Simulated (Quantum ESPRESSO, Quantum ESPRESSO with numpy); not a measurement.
Computed results, one entry a study.

```
Carriers in TiO2
1.0
     4.84578    0.00000    0.00000
     0.00000    4.84578    0.00000
     0.00000    0.00000    4.84578
Ti O
4 8
Direct
  0.50000 0.50000 0.00000
  0.50000 0.00000 0.50000
  0.00000 0.50000 0.50000
  0.00000 0.00000 0.00000
  0.15918 0.84082 0.34082
  0.84082 0.34082 0.15918
  0.34082 0.15918 0.84082
  0.65918 0.65918 0.65918
  0.84082 0.15918 0.65918
  0.15918 0.65918 0.84082
  0.65918 0.84082 0.15918
  0.34082 0.34082 0.34082
# method: DFT PBEsol, scalar-relativistic, plane waves, GBRV ultrasoft pseudopotentials
# program: Quantum ESPRESSO 7.5 and Quantum ESPRESSO with numpy post-processing
# settings of one run: cutoff 45 Ry, 6×6×6 k-mesh, fixed occupations, SCF threshold 1.00e-11 Ry
# cost: 6 runs, 10 min in all on 4 MPI ranks of Arm Neoverse V1, shared host (the runs of this entry)
# notes: Semilocal functionals usually give gaps that are too small, and light masses that are too light along with them. Without spin–orbit coupling the valence top is threefold; the coupling would split off one band and change the heavy-hole masses.
# gap: 1.448 eV, indirect
# valence-band maximum: Γ
# conduction-band minimum: R
# hole masses along [100], from the top branch down (mₑ): 1.43, 1.36, 0.382
# hole masses along [111], from the top branch down (mₑ): 0.819, 0.71, 0.71
# Seebeck coefficient at 300 K, n-type 1e19 cm⁻³ (x, y, z): -408, -408, -408 µV/K
# Seebeck coefficient at 300 K, p-type 1e19 cm⁻³ (x, y, z): 383, 383, 383 µV/K
```

[Launcher and loader lines and one remark on files are left out of these logs.]

[Logs are printed without paths, hosts, clocks, repeated set-up lines and the standing remarks that a program may print on its own settings, such as how far it seeks lower states.]

[Hosts, paths, dates, database ids (printed as entryN), source tags and the programs' standing remarks are cut or masked in the printed files.]
